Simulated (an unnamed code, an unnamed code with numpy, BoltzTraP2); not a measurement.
## BAs: |S| of electrons against n = N_ionised, fitted and tested on a withheld row

System: BAs, 1 B and 1 As in the cell, space group F-43m. Cell as run: a = 3.378, b = 3.378, c = 3.378 Å, angles 60.0, 60.0, 60.0°, 2 atoms. From the study “What limits the mobility in BAs”.

Method: DFT LDA, scalar-relativistic, plane waves, PAW (unnamed code). Settings shared by all rows: cutoff 420 eV. The relaxation-time mobilities include in-scattering, computed again from the inputs after a first pass without it. Two models stand side by side: the polaron model dresses the carrier and counts polar modes alone, while the relaxation-time model keeps the bare mass and adds acoustic and impurity scattering, so their mobilities need not agree. Hellwarth's formula also reads low where kT is well under the phonon energy, by about 3kT/2ħω. These are closed-form models on parabolic, isotropic bands, good for trends.

Parabolic valleys; elastic rates added, polar scattering with in-scattering (Rode's ladder).

The table, with one value held back:

```tsv
n = N_ionised (cm⁻³)	|S| of electrons (μV/K)
1.000e15	1075
1.000e16	893
1.000e17	727
1.000e18	565
1.000e19	?
1.000e20	149
```

Fit the rows given and predict the |S| of electrons at n = N_ionised = 1.000e19 cm⁻³.

**Law.** For a non-degenerate semiconductor the Seebeck coefficient moves by (k/e) ln 10 = 198 μV/K for each decade of carriers, a straight line in log10 n. Only rows with |S| over 200 μV/K (a picked bound, near the onset of degeneracy) and past any maximum of |S| are used. In symbols, S = c0 + c1 log10 n, with |S| of electrons in μV/K.

**Fit.** Least squares on 4 rows: the means are 16.5 for log10 n and 815 for the value; the sums about the means are Sxx = 5 and Sxy = -848. So c1 = Sxy/Sxx = -169.6 and c0 = 815 − c1 × 16.5 = 3613.4.

```tsv
n = N_ionised (cm⁻³)	log10 n	computed	fit	computed − fit
1.000e15	15	1075	1069.4	5.6
1.000e16	16	893	899.8	-6.8
1.000e17	17	727	730.2	-3.2
1.000e18	18	565	560.6	4.4
```

The slope is -170 μV/K a decade, 85 % of the non-degenerate 198.

**Prediction.** At n = N_ionised = 1.000e19 cm⁻³, log10 n = 19, so the law predicts 391.0 μV/K. The computed value is 363 μV/K, 28.0 below the prediction (7.2 % of it). The row lies beyond the fitted rows, so this is an extrapolation. The miss is 5.4 times the rms residual of the fit, 5.2.

So the prediction fails: the law follows the fitted rows but not this one.

Measured cost of this study's runs, whether or not they are used above (LDA, BAs, 2 atoms), all on 4 threads of Arm Neoverse V1, shared host:

| program | run | k-mesh | cutoff | dense mesh | runs | wall time |
| --- | --- | --- | --- | --- | --- | --- |
| unnamed code | SCF | 6×6×6 | 420 eV | – | 1 | 0.9 s |
| unnamed code | SCF | 10×10×10 | 420 eV | – | 1 | 0.74 s |
| unnamed code | SCF, dense-mesh levels and bands, from a saved state | 10×10×10 | 420 eV | 24×24×24 | 1 | 3.5 s |
| unnamed code | SCF and states at listed k-points, from a saved state | 10×10×10 | 420 eV | – | 3 | 0.83 to 1.4 s each |
| BoltzTraP2 | BoltzTraP2 interpolation and integration | – | – | 24×24×24 | 1 | 9.4 s |
| unnamed code | SCF and states at listed k-points | 8×8×8 | 420 eV | – | 4 | 0.69 to 1.1 s each |
| unnamed code | relaxation of atoms and states at listed k-points | 8×8×8 | 420 eV | – | 2 | 3 s each |
| unnamed code | DFPT phonons | 10×10×10 | 420 eV | – | 1 | 15 s |

[Launcher and loader lines and one remark on files are left out of these logs.]

[Logs are printed without paths, hosts, clocks, repeated set-up lines and the standing remarks that a program may print on its own settings, such as how far it seeks lower states.]

[Hosts, paths, dates, database ids (printed as entryN), source tags and the programs' standing remarks are cut or masked in the printed files.]
